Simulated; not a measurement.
# Ti3InC (Pm-3m): vibrational entropy S against temperature, fitted and tested on a withheld row

System: Ti3InC (Pm-3m), 3 Ti, 1 In and 1 C in the cell. Cell as run: a = 4.198, b = 4.198, c = 4.198 Å, angles 90.0, 90.0, 90.0°, 5 atoms. From the study “Lattice dynamics of Ti3InC (Pm-3m)”.

Method: DFT PBEsol, scalar-relativistic, plane waves, PAW; PAW set soft_1. Settings shared by all rows: cutoff 420 eV, 8×8×8 k-mesh, 4×4×4 q-mesh, Methfessel-Paxton occupations, smearing width 0.2 eV, PAW set soft 1. The phonon runs are without spin polarisation, although the cell has an odd electron count. These are harmonic frequencies at zero temperature: anharmonic shifts, linewidths and thermal expansion are left out.

Harmonic thermodynamic functions per atom, from the density of states. Interpolated from a 4×4×4 q mesh.

Results; the value marked ? is withheld:

| temperature (K) | vibrational entropy S (J/mol-atom/K) |
| --- | --- |
| 0 | 0.00 |
| 50 | 1.39 |
| 100 | 6.27 |
| 200 | 16.27 |
| 300 | 24.11 |
| 400 | 30.32 |
| 500 | 35.40 |
| 600 | 39.67 |
| 700 | ? |
| 800 | 46.56 |
| 900 | 49.42 |
| 1000 | 51.99 |

What vibrational entropy S should the row at temperature = 700 K hold? Fit a suitable law to the other rows.

**Law.** At high temperature the harmonic entropy is S = 3R [ln(T/θ₀) + 1] + b/T², with kθ₀ the geometric mean of ħω, so S − 3R ln T is a straight line in 1/T² (3R = 24.943 J/(mol K), T in K). Only rows from 300 K up are used. In symbols, S − 3R ln T = c0 + c1 (10⁴/T²), with vibrational entropy S in J/mol-atom/K.

**Fit.** Least squares on 7 rows: the means are 0.0399084 for 10⁴/T² and -119.648 for S − 3R ln T; the sums about the means are Sxx = 0.00797109 and Sxy = 0.169996. So c1 = Sxy/Sxx = 21.3266 and c0 = -119.648 − c1 × 0.0399084 = -120.499.

| temperature (K) | 10⁴/T² | S − 3R ln T | computed | fit | computed − fit |
| --- | --- | --- | --- | --- | --- |
| 300 | 0.11111 | -118.1617 | 24.11 | 24.142 | -0.032 |
| 400 | 0.0625 | -119.1275 | 30.32 | 30.281 | 0.039 |
| 500 | 0.04 | -119.6135 | 35.40 | 35.368 | 0.032 |
| 600 | 0.027778 | -119.8912 | 39.67 | 39.655 | 0.015 |
| 800 | 0.015625 | -120.1769 | 46.56 | 46.571 | -0.011 |
| 900 | 0.012346 | -120.2549 | 49.42 | 49.439 | -0.019 |
| 1000 | 0.01 | -120.3129 | 51.99 | 52.017 | -0.027 |

The intercept is 3R (1 − ln θ₀), so θ₀ = exp(1 − c0/3R) = 341 K, or 237 cm⁻¹.

**Prediction.** At temperature = 700 K, 10⁴/T² = 0.020408, the fit gives S − 3R ln T = -120.0638, so the law predicts 43.342 J/mol-atom/K. The computed value is 43.34 J/mol-atom/K, within one unit of its last digit of the prediction. The row lies between fitted rows, so this is an interpolation.

The run (DFPT phonons, PBEsol, Ti3InC, 5 atoms, k-mesh 8×8×8, cutoff 420 eV, q-mesh 4×4×4) took 21 min on 4 threads of Arm Neoverse V1, shared host.

[Hosts, paths, dates, database ids (printed as entryN), source tags and the programs' standing remarks are cut or masked in the printed files.]
